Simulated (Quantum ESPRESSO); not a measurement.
# Calculated records

Some values are withheld and marked by numbers in brackets.

```cif
data_sro
_symmetry_space_group_name_H-M 'Fm-3m'
_symmetry_Int_Tables_number 225
_cell_length_a 5.1912
_cell_length_b 5.1912
_cell_length_c 5.1912
_cell_angle_alpha 90.000
_cell_angle_beta 90.000
_cell_angle_gamma 90.000
_cell_volume 139.90
loop_
_atom_site_label
_atom_site_type_symbol
_atom_site_symmetry_multiplicity
_atom_site_Wyckoff_symbol
_atom_site_fract_x
_atom_site_fract_y
_atom_site_fract_z
_atom_site_occupancy
Sr1 Sr 4 b 0.00000 0.50000 0.00000 1
O1 O 4 a 0.00000 0.00000 0.00000 1
_calc_subject 'SrO (Fm-3m): from the cell to the phonon bands'
_calc_method 'DFT PBE, scalar-relativistic, plane waves, PseudoDojo norm-conserving pseudopotentials'
_calc_program 'Quantum ESPRESSO 7.5'
_calc_settings_of_one_run 'cutoff 92 Ry, 8×8×8 k-mesh, fixed occupations, response threshold 1.00e-18, field response on, 4×4×4 q-mesh'
_calc_notes 'The database entry behind the starting cell differs from later determinations by our own check (about 0.5 % short). These are harmonic frequencies at zero temperature: anharmonic shifts and linewidths and thermal expansion are left out.'
_calc_space_group_after_relaxation 'Fm-3m'
_calc_volume_per_atom '17.5 Å³'
_calc_gap_on_the_k_mesh '3.33 eV'
_calc_highest_optical_zone_centre_mode_no_lo_to_term '190.0 cm⁻¹'
_calc_highest_mode_moved_by_the_lo_to_term '[1]'
_calc_mean_high_frequency_dielectric_constant '3.77'
_calc_largest_born_charge_in_size_third_of_the_trace '2.44 e'
_calc_mean_static_dielectric_constant '20.9'
_calc_q_mesh '4×4×4'
_calc_lowest_mode_on_the_q_mesh_acoustic_ones_at_the_zone_centre_apart '75.6 cm⁻¹'
_calc_zero_point_energy_per_atom '39.1 meV'
_calc_heat_capacity_at_300_k '22.6 J/(mol atoms K)'
_calc_vibrational_entropy_at_300_k '28.6 J/(mol atoms K)'
_calc_imaginary_modes_on_the_q_mesh 'none'
```

**Question.** What are the withheld values?

[1] highest mode moved by the LO-TO term (SrO): 447.1 cm⁻¹. SrO (Fm-3m) is dynamically stable on the 4×4×4 mesh; its spectrum reaches 447 cm⁻¹.

Wall times in the study that this comes from, which may hold more runs than are used here (PBE, SrO, 2 atoms), on shared hosts:

| program | run | k-mesh | cutoff | q-mesh | hardware | runs | wall time |
| --- | --- | --- | --- | --- | --- | --- | --- |
| Quantum ESPRESSO's pw.x | SCF | 6×6×6 | 92 Ry | – | 4 MPI ranks of Arm Neoverse V1 | 1 | 4.2 s |
| Quantum ESPRESSO's pw.x | cell relaxation | 8×8×8 | 110 Ry | – | 4 MPI ranks of Arm Neoverse V1 | 1 | 46 s |
| Quantum ESPRESSO's pw.x | SCF | 8×8×8 | 92 Ry | – | 4 MPI ranks of Arm Neoverse V1 | 4 | 9 to 15 s each |
| Quantum ESPRESSO's ph.x | phonons by linear response | 8×8×8 | 92 Ry | 4×4×4 | 4 MPI ranks of Arm Neoverse V1 | 1 | 58 min |
| Quantum ESPRESSO's q2r.x | real-space force constants | 8×8×8 | 92 Ry | 4×4×4 | 1 thread of Arm Neoverse V1 | 1 | 0.49 s |
| Quantum ESPRESSO's matdyn.x | phonon dispersion | 8×8×8 | 92 Ry | 4×4×4 | 1 thread of Arm Neoverse V1 | 2 | 0.49 to 0.5 s each |
| Quantum ESPRESSO's matdyn.x | phonon density of states | 8×8×8 | 92 Ry | 4×4×4 | 1 thread of Arm Neoverse V1 | 1 | 4.1 s |
| Quantum ESPRESSO's dynmat.x | zone-centre modes, IR and Raman | 8×8×8 | 92 Ry | – | 1 thread of Arm Neoverse V1 | 2 | 0.46 s each |
| Quantum ESPRESSO's dynmat.x | zone-centre modes, IR and Raman (altered settings) | 8×8×8 | 92 Ry | – | 1 thread of Arm Neoverse V1 | 1 | 0.46 s |
| Quantum ESPRESSO's ph.x | phonons by linear response | 8×8×8 | 92 Ry | – | 4 MPI ranks of Arm Neoverse V1 | 2 | 2.5 min each |

Each time is that of one step. Some steps read the files of earlier runs, which need not all be listed here.

[Host names and launcher messages were left out of these logs when they were recorded.]

[Logs are printed without paths, hosts, clocks, repeated set-up lines and the standing remarks that a program may print on its own settings, such as how far it seeks lower states.]

[Hosts, paths, dates, database ids (printed as entryN), source tags and the programs' standing remarks are cut or masked in the printed files.]
